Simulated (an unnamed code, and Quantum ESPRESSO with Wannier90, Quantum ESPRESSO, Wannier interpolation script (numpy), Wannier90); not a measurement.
# LiTiTe2: Hall conductivities by two programs

Aim: run one cell of LiTiTe2 through two programs and see how far the Hall conductivities agree.

Main program and level: unnamed code, and Quantum ESPRESSO with Wannier90; PBE, plane waves, spinors with spin–orbit coupling; Wannier interpolation.

## Step 1: The structure

Symmetry: P-3m1, No. 164, trigonal system. The conventional cell has a = 4.002 Å, b = 4.002 Å, c = 6.879 Å, α = 90.00°, β = 90.00°, γ = 120.00°. Nearest to Li lie 6 Te at 2.93 Å. Nearest to Ti lie 6 Te at 2.83 Å. Nearest to Te lie 3 Ti at 2.83 Å and 3 Li at 2.93 Å. Farther neighbours and most contacts between anions are not listed.

The cell is taken from the Materials Project. The cell comes from a database of computed structures and need not be a phase that has been made.

## Step 2: The state with spin–orbit coupling, the unnamed code

Without spin–orbit coupling the anomalous Hall conductivity of a collinear magnet vanishes, so the run uses two-component states. It also sets the energy scale for the windows of the Wannier step. With the coupling on, the direction of the moments lowers the symmetry and decides which components may be finite. A path through the zone is solved too, as a test for the model.

Starting order: parallel moments, majority spin along (0.00, 0.00, 1.00).

The input, input.yaml:

```yaml
crystal:
  lattice:
    - [4.0021455302, 0.0, 0.0]
    - [-2.0010727651, 3.4659596988, 0.0]
    - [0.0, 0.0, 6.87854798]
  atoms:
    - { symbol: Li, position: [0.0, 0.0, 0.5] }
    - { symbol: Ti, position: [0.0, 0.0, 0.0], spin: 1.0, spin_axis: [0.0, 0.0, 1.0] }
    - { symbol: Te, position: [0.33333333, 0.66666667, 0.23863635] }
    - { symbol: Te, position: [0.66666667, 0.33333333, 0.76136365] }
kpoints:
  mp_grid: { grid: [6, 6, 3] }
  band_path:
    path:
      - [0.0, 0.0, 0.0]
      - [0.5, 0.0, 0.0]
      - [0.3333333333, 0.3333333333, 0.0]
      - [0.0, 0.0, 0.0]
      - [0.0, 0.0, 0.5]
      - [0.5, 0.0, 0.5]
    npoints: 15
scf:
  occupations: { method: fermi_dirac, width: 0.05 }
  n_extra_bands: 13
  max_iter: 120
hamiltonian:
  xc: pbe
  pseudopotentials: { kind: nc_fr }
magnetization:
  noncollinear: true
  spin_orbit: true
basis:
  ecutwfc: 910.0
output:
  write_bands: true
  eigenvalues: true
checkpoint:
  write: ck
```

The run is started by

```sh
$ dft run input.yaml --threads 4 --pin off --max-ram 9216MiB --backend cpu --events-out ev --progress --plain --runs-dir out
```

Numbers of over 12 decimals in the logs are rounded to 6 here.

The program printed:

```text
Warning: basis.ecutwfc = 910 eV is below the records' recommended 1142.878222 eV, and the density's cutoff is lower with it unless basis.ecutrho_ratio is high enough to keep the records' density cutoff: compare with a run at a higher cutoff
scf.n_extra_bands = 13 over 47 filled bands (N_el = 47.0): the run solves 60 bands
Engine: dft, aarch64-unknown-linux-gnu
Pseudopotentials: kind: nc_fr
[...]
k-point 0: bands = [... 43 lower, 9.3056, 9.3695, 9.3846, 9.3865, 9.6331, 9.6681, 10.2475, 10.2515, ... 9 higher]
  k-point 1: bands = [... 43 lower, 8.9960, 9.2885, 9.2904, 9.5616, 9.6017, 9.7647, 10.2274, 10.2321, ... 9 higher]
  k-point 2: bands = [... 43 lower, 8.5408, 8.8867, 8.9529, 9.2398, 9.8195, 9.9070, 10.1071, 10.6255, ... 9 higher]
  k-point 16: bands = [... 43 lower, 7.1977, 7.2027, 7.3056, 9.6705, 9.8402, 9.8896, 10.5747, 10.6902, ... 9 higher]
[key lines of the parts left out:]
SCF converged after 15 iterations
Magnetization: |M| = 0.9428 μB,  M = (+0.0000, +0.0000, +0.9428) μB
Free energy (F): -7514.032617 eV
Fermi energy:    9.627832 eV
```

Run time: 73 s. Hardware: 4 threads of Arm Neoverse V2, shared host; peak memory 1.8 GiB.

This step gave:

| Item | Value |
| --- | --- |
| Fermi energy | 9.628 eV |
| magnetization | 0.9428 μB |

The run ends ferromagnetic, in the typed pattern.

The cutoff lies under the one recommended for these potentials, to save time; total energies need not be converged at it.

## Step 3: Overlaps and projections

Hall sums need up to millions of k-points, far too many to solve directly. Wannier functions carry the Hamiltonian from a coarse mesh to any point. States in the frozen window are kept exactly on the mesh, and the wide outer window gives the s and p orbitals states to project on.

Trial orbitals: Ti 4s, Ti 3d, Te 5s and Te 5p (28 spinor functions). The windows are counted from the Fermi energy of the run before: outer to 10.2 eV above it, frozen to 2.5 eV.

input.yaml, the sections that differ from step 2:

```yaml
kpoints:
  mp_grid: { grid: [6, 6, 3] }
checkpoint:
  read: ck
  post_process_only: true
output:
  wannier:
    kmesh: [4, 4, 3]
    projections:
      - { species: Ti, l: s, shell: 4 }
      - { species: Ti, l: d, shell: 3 }
      - { species: Te, l: s, shell: 5 }
      - { species: Te, l: p, shell: 5 }
    seedname: w
    disentanglement: { window: [-2.94, 19.84], frozen_window: [-2.94, 12.16] }
# crystal, scf, hamiltonian, magnetization, basis: as in step 2
```

The program printed:

```text
[...]
Crystal: 4 atoms, lattice volume = 95.414 Å³
Basis set: ecut = 910 eV, 5889 PW (Γ)
Bands: 60, of which v1, the nominal top of the filled ones, is band 47 counted from 1 (46 counted from 0)
Symmetry: 6 space group operations + 6 with time reversal
[...]
k-points: 17 of 108 (time reversal used)
Projection manifold: j_resolved (fully-relativistic pseudo-atomic orbitals)
[...]
--- Band table (eV; the first three rows and the last of 17) ---
  k-point 0: bands = [... 43 lower, 9.3056, 9.3695, 9.3846, 9.3865, 9.6331, 9.6681, 10.2475, 10.2515, ... 9 higher]
  k-point 1: bands = [... 43 lower, 8.9960, 9.2885, 9.2904, 9.5616, 9.6017, 9.7647, 10.2274, 10.2321, ... 9 higher]
  k-point 2: bands = [... 43 lower, 8.5408, 8.8867, 8.9529, 9.2398, 9.8195, 9.9070, 10.1071, 10.6255, ... 9 higher]
  k-point 16: bands = [... 43 lower, 7.1977, 7.2027, 7.3056, 9.6705, 9.8402, 9.8896, 10.5747, 10.6902, ... 9 higher]
[key lines of the parts left out:]
Magnetization: |M| = 0.9428 μB,  M = (+0.0000, +0.0000, +0.9428) μB
Free energy (F): -7514.032617 eV
Fermi energy:    9.627832 eV
```

Wall time 1.7 min (4 threads); peak memory 1.5 GiB.

The run warns that some states missed the solver's threshold; the test on the path below shows whether that reached the model.

The run wrote the overlaps, projections and energies for the next step.

## Step 4: Interpolation on dense meshes

Now the model is summed over the zone. Several meshes show the convergence; the finer ones use the symmetry of the state to skip equivalent points.

A script picks the subspace from the projections, lowers the spread by a short descent, and takes spin and orbital operators from the orthonormalised projections. Pairs of states closer than 0.02 eV are damped in the spin and orbital sums (the key broadening serves the optics alone). Meshes are rounded to multiples of the Wannier mesh, and the results are averaged over the point group, which imposes its zeros and equalities. The tops of the windows are set anew from the energies on the Wannier mesh. Vectors are given as (σ_yz, σ_zx, σ_xy). The axis is that of the majority spin, which the programs print as a positive magnetization (up less down electrons); the magnetic moment of electrons points against their spin, so papers that count along it give the other sign.

The input, berry.in:

```
seed = w
model = projections
fermi_energy = 9.62783
temperature = 300
threads = 4
electrons = 17
moments = 0.000 0.000 0.001  0.000 0.000 0.737  -0.000 -0.000 -0.022  -0.000 -0.000 -0.022
meshes = 24 24 18  52 52 39  80 80 60
reduce_mesh = true
outer_window = -2.94 19.54
frozen_window = -2.94 12.41
subspace_iterations = 15
spread_steps = 150
start = atomic
broadening = 0.1
plane = -0.5 -0.5 -0.0  1 0 0  0 1 0
plane_points = 61
node_window = 0.2
node_mesh = 14
tight_binding_limit = true
bands_file = bands.tsv
path = 0 0 0  0.5 0 0  0.33333333 0.33333333 0  0 0 0  0 0 0.5  0.5 0 0.5
check_window = 1.5
```

The run is started by

```sh
$ python berry.py berry.in
```

The program printed:

```text
Wannier interpolation of Berry-phase quantities

 bands 84, functions 28, k-points 48 (4 4 3), neighbours 8
 states in the outer window: 42 to 53; frozen: 26 to 27
 subspace: Omega_I = 48.8555 A^2 after 15 iterations; least singular value of the projections 2.72e-01; spread descent 150 steps; share on the trial orbitals 0.9701
 total spread 59.3216 A^2
   n      centre (A)                     spread (A^2)
   1    0.0000    0.0000    0.0000     5.6969
   2    0.0000    0.0000    0.0000     4.9158
   3    0.0000    0.0000    0.0000     1.3532
   4    0.0000    0.0000    0.0000     1.6094
   5    0.0000    0.0000    0.0000     1.4581
   6    0.0000    0.0000    0.0000     1.7855
[...]
sums are averaged over 12 operations of the point group (6 with time reversal)
 Fermi level of the model for 17 electrons at 300 K: 9.6472 eV (+19 meV from the typed one)

 bands on the path within 1.5 eV of the Fermi level: miss against the run's own, r.m.s. 16.3 meV, largest 115 meV (1300 levels)
 model ready after 9 s

 anomalous Hall conductivity at the Fermi level (S/cm)
   mesh            T = 0: yz          zx          xy    |  T: yz          zx          xy       seconds   points summed
   24   24   18          0.0         0.0      -107.0  |         0.0         0.0      -130.4       3.9     10368
   52   52   39          0.0         0.0       -40.7  |         0.0         0.0       -99.1       4.2     11088
   80   80   60          0.0         0.0      -744.4  |         0.0         0.0      -130.0      14.0     37488
 mesh 24 24 18: spin Hall z:xy x:yz y:zx      65.9     -46.9      -3.5; orbital   -1486.8    -130.5    2285.8; Nernst   0.000   0.000  -1.311
 mesh 52 52 39: spin Hall z:xy x:yz y:zx      48.3     -47.1      -6.2; orbital   -1519.6    -131.5    2272.9; Nernst   0.000   0.000  -1.569
 mesh 80 80 60: spin Hall z:xy x:yz y:zx      50.6     -47.1      -6.0; orbital   -1517.1    -131.8    2275.0; Nernst   0.000   0.000  -1.407
 without the off-diagonal position elements, mesh 52 52 39, at T:         0.0         0.0      -102.2
 largest part removed by the averaging on the shifted mesh 24 24 18 (noise of model and mesh): ahc 3, shc 2, ohc 31

 at the Fermi level, T = 300 K: states below 17.000, density of states 1.302 /eV a cell
 anomalous Nernst conductivity yz zx xy (A/(m K)):     0.000     0.000    -1.407
 plasma energies xx yy zz (eV):    1.282    1.282    0.697
 spin moment of the model (muB):    0.000    0.000    0.924
 orbital moment about the atoms (muB):   0.0000   0.0000  -0.0378
 spin Hall conductivity ((hbar/e) S/cm); rows current, columns field
   x        -3.4        0.0        0.0
             0.0        3.4      -47.1
             0.0        6.0        0.0
   y         0.0        3.4       47.1
             3.4        0.0        0.0
            -6.0        0.0        0.0
   z         0.0       50.6        0.0
           -50.6        0.0        0.0
             0.0        0.0        0.0
 orbital (atom-centred) Hall conductivity ((hbar/e) S/cm); rows current, columns field
   x      -266.4        0.0        0.0
             0.0      266.4     -131.8
             0.0    -2275.0        0.0
   y         0.0      266.4      131.8
           266.4        0.0        0.0
          2275.0        0.0        0.0
   z         0.0    -1517.1        0.0
          1517.1        0.0        0.0
             0.0        0.0        0.0
[...]
curvature map on 61 x 61 points: largest |Omega| x y z (A^2)        4.4        4.7       78.0

 touching points of neighbouring bands within 0.2 eV: 2 found (1 s; the search isn't exhaustive)
    k (fractional)              lower band  E-EF (eV)  Chern number
   0.0000   0.0004  -0.1280       17      -0.030       +1
  -0.0254   0.0248   0.1153       17      -0.088       +1

 done after 37 s
```

Elapsed: 38 s, on 4 threads; peak memory 0.26 GiB; 2 min of CPU time.

The model follows the run's bands within 1.5 eV of the Fermi energy to 16 meV r.m.s. and 115 meV at worst, inside the 50 and 400 meV that were set as limits.

On the meshes from coarse to fine the Hall conductivity along the spin axis at 300 K reads -130, -99 and -130 S/cm. The last step changes it by about 24 %, so the sum is not converged.

On the meshes from coarse to fine the spin Hall component z:xy at 300 K reads 66, 48 and 51 (hbar/e) S/cm. The last step changes it by about 5 %.

T = 300 K, mesh [80, 80, 60]. Table of anomalous Hall conductivity, xy by shift of the Fermi energy, zero at the neutral filling:

| shift of the Fermi energy (eV) | anomalous Hall conductivity, xy (S/cm) |
| --- | --- |
| -1.50 | 49.6 |
| -1.40 | 55 |
| -1.35 | 55.1 |
| -1.25 | 48.8 |
| -1.20 | 43.4 |
| -1.10 | 37.4 |
| -1.00 | 38.2 |
| -0.95 | 42.6 |
| -0.85 | 66 |
| -0.75 | 132 |
| -0.70 | 160 |
| -0.60 | 207 |
| -0.55 | 260 |
| -0.45 | 446 |
| -0.35 | 493 |
| -0.30 | 306 |
| -0.20 | -363 |
| -0.10 | -336 |
| -0.05 | -234 |
| 0.00 | -130 |
| 0.05 | -41.8 |
| 0.10 | 6.6 |
| 0.20 | 92.2 |
| 0.30 | 268 |
| 0.35 | 256 |
| 0.45 | -16.8 |
| 0.55 | 5.2 |
| 0.60 | 60.8 |
| 0.70 | 285 |
| 0.75 | 129 |
| 0.85 | -38.6 |
| 0.95 | -38.6 |
| 1.00 | -12.4 |
| 1.10 | -9.9 |
| 1.20 | -249 |
| 1.25 | -217 |
| 1.35 | 64.7 |
| 1.40 | 34.5 |
| 1.50 | -189 |

T = 300 K, mesh [80, 80, 60]. Table of spin Hall conductivity, z:xy by shift of the Fermi energy, zero at the neutral filling:

shift of the Fermi energy (eV), spin Hall conductivity, z:xy ((hbar/e) S/cm) and a bar from the least value:
```
    -1.50        455 ##############################
    -1.40        422 ############################
    -1.35        410 ############################
    -1.25        392 ###########################
    -1.20        385 ###########################
    -1.10        367 ##########################
    -1.00        336 ########################
    -0.95        312 #######################
    -0.85        247 ####################
    -0.75        153 ###############
    -0.70        103 ############
    -0.60          0 #######
    -0.55        -43 #####
    -0.45       -106 ##
    -0.35       -146 
    -0.30        -65 ####
    -0.20        199 #################
    -0.10        178 ################
    -0.05        114 #############
     0.00         51 ##########
     0.05         15 ########
     0.10         -4 #######
     0.20        -37 #####
     0.30       -104 ##
     0.35       -138 
     0.45        -21 ######
     0.55         30 #########
     0.60         81 ###########
     0.70        162 ###############
     0.75         65 ###########
     0.85        -24 ######
     0.95        -21 ######
     1.00        -13 #######
     1.10        -16 ######
     1.20        -92 ###
     1.25        -61 ####
     1.35        -10 #######
     1.40         24 ########
     1.50        110 #############
```

## Step 5: The state with spin–orbit coupling, Quantum ESPRESSO

The second program starts from the same cell and the same pattern of moments (typed as fractions of the valence charge, somewhat larger).

Starting order: parallel moments, majority spin along (0.00, 0.00, 1.00).

The input, scf.in:

```
&control
  calculation = 'scf', prefix = 'w', outdir = './tmp', pseudo_dir = './pseudo'
/
&system
  ibrav = 0, nat = 4, ntyp = 3
  ecutwfc = 71
  occupations = 'smearing', smearing = 'fd', degauss = 0.003675
  nbnd = 61
  noncolin = .true., lspinorb = .true.
  starting_magnetization(2) = 0.125, angle1(2) = 0.0000, angle2(2) = 0.0000
/
&electrons
  conv_thr = 1e-09, mixing_beta = 0.4, mixing_mode = 'plain', electron_maxstep = 100
/
CELL_PARAMETERS angstrom
 4.00214553 0.00000000 0.00000000
 -2.00107277 3.46595970 0.00000000
 0.00000000 0.00000000 6.87854798
ATOMIC_SPECIES
 Li 1.0 Li.upf
 Ti 1.0 Ti.upf
 Te 1.0 Te.upf
ATOMIC_POSITIONS crystal
 Li 0.00000000 0.00000000 0.50000000
 Ti 0.00000000 0.00000000 0.00000000
 Te 0.33333333 0.66666667 0.23863635
 Te 0.66666667 0.33333333 0.76136365
K_POINTS automatic
 6 6 3 0 0 0
```

The run is started by

```sh
$ OMP_NUM_THREADS=1 mpirun -n 4 pw.x -nk 4 -in scf.in > scf.out
```

The program printed:

```text
[excerpt: banner, timings and solver notes left out]
Program PWSCF v.7.5 starts
     bravais-lattice index     =            0
     lattice parameter (alat)  =       7.5630  a.u.
     unit-cell volume          =     643.8871 (a.u.)^3
     number of atoms/cell      =            4
     number of atomic types    =            3
     number of electrons       =        47.00
     number of Kohn-Sham states=           61
[...]
Called by *egterg:
     Called by h_psi:
     General routines
     Parallel routines
=------------------------------------------------------------------------------=
   JOB DONE.
=------------------------------------------------------------------------------=
=------------------------------------------------------------------------------=
   JOB DONE.
=------------------------------------------------------------------------------=
[key lines of the parts left out:]
total magnetization       =     0.00    -0.00     0.94 Bohr mag/cell
!    total energy              =    -552.59082366 Ry
the Fermi energy is     9.6299 ev
convergence has been achieved in  39 iterations
```

Read from the output:

```yaml
fermi_energy: 9.630 eV
magnetization: 0, 0, 0.94 μB
absolute_magnetization: 1.19 μB
```

The run ends ferromagnetic, in the typed pattern.

## Step 6: States on the Wannier mesh

This interface needs every point of a uniform mesh, without symmetry, and many empty states for the outer window.

The input, nscf.in:

```
&control
  calculation = 'nscf', prefix = 'w', outdir = './tmp', pseudo_dir = './pseudo', verbosity = 'low'
/
&system
  ibrav = 0, nat = 4, ntyp = 3
  ecutwfc = 71
  occupations = 'smearing', smearing = 'fd', degauss = 0.003675
  nbnd = 74
  noncolin = .true., lspinorb = .true.
  starting_magnetization(2) = 0.125, angle1(2) = 0.0000, angle2(2) = 0.0000
  nosym = .true., noinv = .true.
/
&electrons
  conv_thr = 1e-09, mixing_beta = 0.4, mixing_mode = 'plain', electron_maxstep = 100, diago_full_acc = .true.
/
CELL_PARAMETERS angstrom
 4.00214553 0.00000000 0.00000000
 -2.00107277 3.46595970 0.00000000
 0.00000000 0.00000000 6.87854798
ATOMIC_SPECIES
 Li 1.0 Li.upf
 Ti 1.0 Ti.upf
 Te 1.0 Te.upf
ATOMIC_POSITIONS crystal
 Li 0.00000000 0.00000000 0.50000000
 Ti 0.00000000 0.00000000 0.00000000
 Te 0.33333333 0.66666667 0.23863635
 Te 0.66666667 0.33333333 0.76136365
K_POINTS crystal
48
 0.0000000000 0.0000000000 0.0000000000 0.02083333
 0.0000000000 0.0000000000 0.3333333333 0.02083333
 0.0000000000 0.0000000000 0.6666666667 0.02083333
 ... (the rest of the uniform mesh)
```

The run is started by

```sh
$ OMP_NUM_THREADS=1 mpirun -n 4 pw.x -nk 4 -in nscf.in > nscf.out
```

The program printed:

```text
[excerpt: banner, timings and solver notes left out]
[banner, memory and clock lines left out]
     bravais-lattice index     =            0
     lattice parameter (alat)  =       7.5630  a.u.
     unit-cell volume          =     643.8871 (a.u.)^3
     number of atoms/cell      =            4
     number of atomic types    =            3
     number of electrons       =        47.00
     number of Kohn-Sham states=           74
     kinetic-energy cutoff     =      71.0000  Ry
     charge density cutoff     =     284.0000  Ry
[...]
6.5494   6.6266   6.8751   6.9766   7.4474   7.5418   9.5560   9.8347
    10.0101  10.3949  10.6073  10.8840  10.9381  11.4329  11.7388  12.1120
    13.4630  13.6748  13.9310  14.1629  14.7955  14.9574  15.8547  15.9137
    16.3654  16.4986  16.7837  16.9762  17.1686  17.3543  18.1812  18.2987
    19.0314  19.1406
     the Fermi energy is     9.6264 ev
     (compare with:     9.6299 eV, computed in scf)
     XML data file, pseudopotentials, collected wavefunctions
```

## Step 7: Overlaps, projections and spin matrices

Overlaps between neighbouring points give spreads and the position operator; the spin matrices serve the spin current.

The input, pw2wan.in:

```
&inputpp
  outdir = './tmp', prefix = 'w', seedname = 'w'
  write_mmn = .true., write_amn = .true., write_spn = .true., spn_formatted = .true.
/
```

The run is started by

```sh
$ OMP_NUM_THREADS=1 mpirun -n 4 pw2wannier90.x -in pw2wan.in > pw2wannier90.out
```

The program printed:

```text
[excerpt: banner, timings and solver notes left out]
[banner, memory and clock lines left out]
     Reading nscf_save data
     ./tmp/w.save/
     IMPORTANT: XC functional enforced from input :
     Exchange-correlation= PBE
                           (   1   4   3   4   0   0   0)
     Any further DFT definition will be discarded
     Please, verify this is what you really want
     Reading collected, re-writing distributed wavefunctions
      Spin CASE ( non-collinear )
  Wannier mode is: standalone
  -----------------
  *** Reading nnkp
  -----------------
[...]
0.000000    0.000000    0.000000  2  1  1    1.000000
[... cut ...]
  *** Compute  A projections
  Number of local k points =       48
  AMN calculated
  ---------------
  *** Compute  M
  ---------------
  Number of local k points =       48
  MMN calculated
  ------------------
  *** Compute  Spin
  ------------------
  Number of local k points =       48
  SPIN calculated
  *** Orbital terms are not computed
  *** SHC terms are not computed
  ----------------
  *** Write bands
  ----------------
  *** Plot info is not printed
  *** Parity info is not printed
  ------------
  *** Stop pp
  ------------
     Internal routines:
     Internal routines:
```

(Continued in part 2 of 2.)

[Logs and program files are shortened in this print: banners, set-up blocks, solver, clock and traceback lines can be left out without a mark of their own.]

[Logs are printed without paths, hosts, clocks, repeated set-up lines and the standing remarks that a program may print on its own settings, such as how far it seeks lower states.]

[Hosts, paths, dates, database ids (printed as entryN), source tags and the programs' standing remarks are cut or masked in the printed files.]

[Where a cell is said to come from a database of computed structures, the database is the Materials Project.]

[Lattice constants of own cells that a recipe calls measured were typed without a cited source.]
